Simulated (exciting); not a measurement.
# Mg K-edge absorption of MgF2 (Sellaite), all-electron BSE

Wanted: the near-edge spectrum and the bound core excitons at the Mg K edge of MgF2 (Sellaite).

Program: exciting sodium. Level of theory: X-ray absorption, core-level Bethe-Salpeter equation, exchange and statically screened direct term, Tamm-Dancoff, all-electron LAPW+lo PBEsol. Results are calculated unless marked as measured.

### Step 1. Set-up

The structure is tetragonal, space group P4_2/mnm (No. 136). Conventional cell: a = 4.625 Å, b = 4.625 Å, c = 3.052 Å, α = 90.00°, β = 90.00°, γ = 90.00°. Mg has 6 F at 1.98 to 2.00 Å nearest. F has 3 Mg at 1.98 to 2.00 Å nearest. Farther neighbours and most contacts between anions are not listed.

As a file:

```xyz
6
Lattice="4.6250 0.0000 0.0000 0.0000 4.6250 0.0000 0.0000 0.0000 3.0520" Properties=species:S:1:pos:R:3 pbc="T T T"
Mg    2.3125    2.3125    1.5260
Mg    0.0000    0.0000    0.0000
F     3.7139    0.9111    1.5260
F     3.2236    3.2236    0.0000
F     0.9111    3.7139    1.5260
F     1.4014    1.4014    0.0000
```

Differences between curves are given as r.m.s. difference over r.m.s. height.

### Step 2. The self-consistent potential

The species files are the program's own, with muffin-tin radii set in the input.

Contents of input.xml:

```
<input>
  <title>MgF2</title>
  <structure speciespath="." autormt="false" epslat="1.0e-5">
    <crystal>
      <basevect>8.7399833248 0.0000000000 0.0000000000</basevect>
      <basevect>0.0000000000 8.7399833248 0.0000000000</basevect>
      <basevect>0.0000000000 0.0000000000 5.7674441313</basevect>
    </crystal>
    <species speciesfile="Mg.xml" rmt="2.106">
      <atom coord="0.5000000000 0.5000000000 0.5000000000"/>
      <atom coord="0.0000000000 0.0000000000 0.0000000000"/>
    </species>
    <species speciesfile="F.xml" rmt="1.527">
      <atom coord="0.8030000000 0.1970000000 0.5000000000"/>
      <atom coord="0.6970000000 0.6970000000 0.0000000000"/>
      <atom coord="0.1970000000 0.8030000000 0.5000000000"/>
      <atom coord="0.3030000000 0.3030000000 0.0000000000"/>
    </species>
  </structure>
  <groundstate do="fromscratch" xctype="GGA_PBE_SOL" ngridk="3 3 5" rgkmax="7" gmaxvr="14" nempty="8" swidth="0.001" maxscl="100" epsengy="1e-5"/>
</input>
```

Launch:

```sh
OMP_NUM_THREADS=1 mpirun -n 4 exciting
```

The log of the run:

```text
EXCITING SODIUM started
********************************************************************************
* Ground-state run starting from atomic densities                              *
********************************************************************************
+ Starting initialization                                                      +
 Lattice vectors (cartesian) :
      8.7399833248      0.0000000000      0.0000000000
      0.0000000000      8.7399833248      0.0000000000
      0.0000000000      0.0000000000      5.7674441313
 Reciprocal lattice vectors (cartesian) :
      0.7189012923      0.0000000000      0.0000000000
      0.0000000000      0.7189012923      0.0000000000
      0.0000000000      0.0000000000      1.0894228300
 Unit cell volume                           :     440.5595342167
 Brillouin zone volume                      :       0.5630344918
 Species :    1 (Mg)
     parameters loaded from                 :    Mg.xml
     name                                   :    magnesium
     nuclear charge                         :     -12.00000000
     electronic charge                      :      12.00000000
     atomic mass                            :   44305.30463000
     muffin-tin radius                      :       2.10600000
     # of radial points in muffin-tin       :     300
     atomic positions (lattice) :
       1 :   0.00000000  0.00000000  0.00000000
       2 :   0.50000000  0.50000000  0.50000000
 Species :    2 (F)
     parameters loaded from                 :    F.xml
     name                                   :    fluorine
     nuclear charge                         :      -9.00000000
     electronic charge                      :       9.00000000
     atomic mass                            :   34631.97043000
     muffin-tin radius                      :       1.52700000
     # of radial points in muffin-tin       :     250
     atomic positions (lattice) :
       1 :   0.30300000  0.69700000  0.00000000
       2 :   0.19700000  0.19700000  0.50000000
       3 :   0.69700000  0.30300000  0.00000000
       4 :   0.80300000  0.80300000  0.50000000
 Total number of atoms per unit cell        :       6
 Spin treatment                             :    spin-unpolarised
 Number of Bravais lattice symmetries       :      16
 Number of crystal symmetries               :      16
 k-point grid                               :       3    3    5
 Total number of k-points                   :       9
 k-point set is reduced with crystal symmetries
 R^MT_min * |G+k|_max (rgkmax)              :       7.00000000
 Species with R^MT_min                      :       2 (F)
 Maximum |G+k| for APW functions            :       4.58415193
 Maximum |G| for potential and density      :      14.00000000
 G-vector grid sizes                        :      40    40    27
 Total number of G-vectors                  :   20481
 Maximum angular momentum used for
     APW functions                          :       8
     computing H and O matrix elements      :       8
     potential and density                  :       8
     inner part of muffin-tin               :       2
 Total nuclear charge                       :     -60.00000000
 Total electronic charge                    :      60.00000000
 Total core charge                          :      12.00000000
 Total valence charge                       :      48.00000000
 Number of empty states                     :       8
 Total number of valence states             :      33
 Maximum Hamiltonian size                   :     760
 Maximum number of plane-waves              :     724
 Total number of local-orbitals             :      36
 Exchange-correlation type                  :      22
     PBEsol, Phys. Rev. Lett. 100, 136406 (2008)
     Generalised gradient approximation (GGA)
 Smearing scheme                            :    Gaussian
 Smearing width                             :       0.00100000
 Using multisecant Broyden potential mixing
+ Ending initialization                                                        +
********************************************************************************
* Groundstate module started                                                   *
********************************************************************************
 Output level for this task is set to normal
+ Self-consistent loop started                                                 +
 Density and potential initialised from atomic data
+ SCF iteration number :    1                                                  +
 Total energy                               :      -806.57679527
 _______________________________________________________________
 Fermi energy                               :         0.04542854
 Kinetic energy                             :       796.27117273
 Coulomb energy                             :     -1529.39998681
 Exchange energy                            :       -70.92901214
 Correlation energy                         :        -2.51896905
 DOS at Fermi energy (states/Ha/cell)       :         0.00000000
 Electron charges :
     core                                   :        12.00000000
     core leakage                           :         0.00000009
     valence                                :        48.00000000
     interstitial                           :         5.85482883
     charge in muffin-tin spheres :
                  atom     1    Mg          :        10.42431263
                  atom     2    Mg          :        10.42431263
                  atom     3     F          :         8.32413648
                  atom     4     F          :         8.32413648
                  atom     5     F          :         8.32413648
                  atom     6     F          :         8.32413648
     total charge in muffin-tins            :        54.14517117
     total charge                           :        60.00000000
 Estimated fundamental gap                  :         0.31301729
        valence-band maximum at    1      0.0000  0.0000  0.0000
     conduction-band minimum at    1      0.0000  0.0000  0.0000
[... further iterations ...]
| Convergence targets achieved. Performing final SCF iteration                 +
 Total energy                               :      -798.66490804
 _______________________________________________________________
 Fermi energy                               :         0.10434895
 Kinetic energy                             :       798.30159092
 Coulomb energy                             :     -1524.31475513
 Exchange energy                            :       -70.13661151
 Correlation energy                         :        -2.51513233
 DOS at Fermi energy (states/Ha/cell)       :         0.00000000
 Electron charges :
     core                                   :        12.00000000
     core leakage                           :         0.00000009
     valence                                :        48.00000000
     interstitial                           :         6.57981698
     charge in muffin-tin spheres :
                  atom     1    Mg          :        10.52012957
                  atom     2    Mg          :        10.52012957
                  atom     3     F          :         8.09498097
                  atom     4     F          :         8.09498097
                  atom     5     F          :         8.09498097
                  atom     6     F          :         8.09498097
     total charge in muffin-tins            :        53.42018302
     total charge                           :        60.00000000
 Estimated fundamental gap                  :         0.25632350
        valence-band maximum at    1      0.0000  0.0000  0.0000
     conduction-band minimum at    1      0.0000  0.0000  0.0000
+ Self-consistent loop stopped                                                 +
 STATE.OUT is written
********************************************************************************
* Groundstate module stopped                                                   *
********************************************************************************
 Total time spent (seconds)                 :        67.18
- CAUTION! Warnings have been written in file WARNING.OUT !                    -
| EXCITING SODIUM stopped                                                      =
```

Elapsed: 69 s, on 4 MPI ranks of Arm Neoverse V1, shared host.

The warnings file holds hints only, no warning.

The mesh shows a gap of 6.97 eV. Core levels (Dirac, from the valence top):

| atom | level | energy (eV) |
| --- | --- | --- |
| Mg | 1s1/2 | -1247.3 |
| F | 1s1/2 | -649.4 |

### Step 3. A richer basis for the empty states

Each species file gets more local orbitals, built from u and its energy derivative at 0.15 Ha and u at 0.9 Ha.

input.xml is that of step 2.

Contents of SPECIES.xml, added lines:

```
<lo l="L">  <!-- L = 0, 1, 2 -->
  <wf matchingOrder="0" trialEnergy="0.1500" searchE="false"/>
  <wf matchingOrder="1" trialEnergy="0.1500" searchE="false"/>
  <wf matchingOrder="0" trialEnergy="0.9000" searchE="false"/>
</lo>
```

Launch:

```sh
OMP_NUM_THREADS=1 mpirun -n 4 exciting
```

The log of the run:

```text
EXCITING SODIUM started
********************************************************************************
* Ground-state run starting from atomic densities                              *
********************************************************************************
+ Starting initialization                                                      +
[... lattice and species ...]
 Spin treatment                             :    spin-unpolarised
 Number of Bravais lattice symmetries       :      16
[...]
+ Self-consistent loop stopped                                                 +
 STATE.OUT is written
********************************************************************************
* Groundstate module stopped                                                   *
********************************************************************************
 Total time spent (seconds)                 :        59.95
- CAUTION! Warnings have been written in file WARNING.OUT !                    -
| EXCITING SODIUM stopped                                                      =
[key lines of the parts left out:]
Total energy                               :      -798.66747184
Fermi energy                               :         0.10534474
```

Run time: 62 s. Hardware: 4 MPI ranks.

Against the first ground state the total energy moves by -12 meV an atom and the gap by -0.02 eV.

(Part 1 of 3 ends here.)

[Banner, clock and machine lines of the logs are left out without a mark of their own.]

[Logs are printed without paths, hosts, clocks, repeated set-up lines and the standing remarks that a program may print on its own settings, such as how far it seeks lower states.]

[Hosts, paths, dates, database ids (printed as entryN), source tags and the programs' standing remarks are cut or masked in the printed files.]
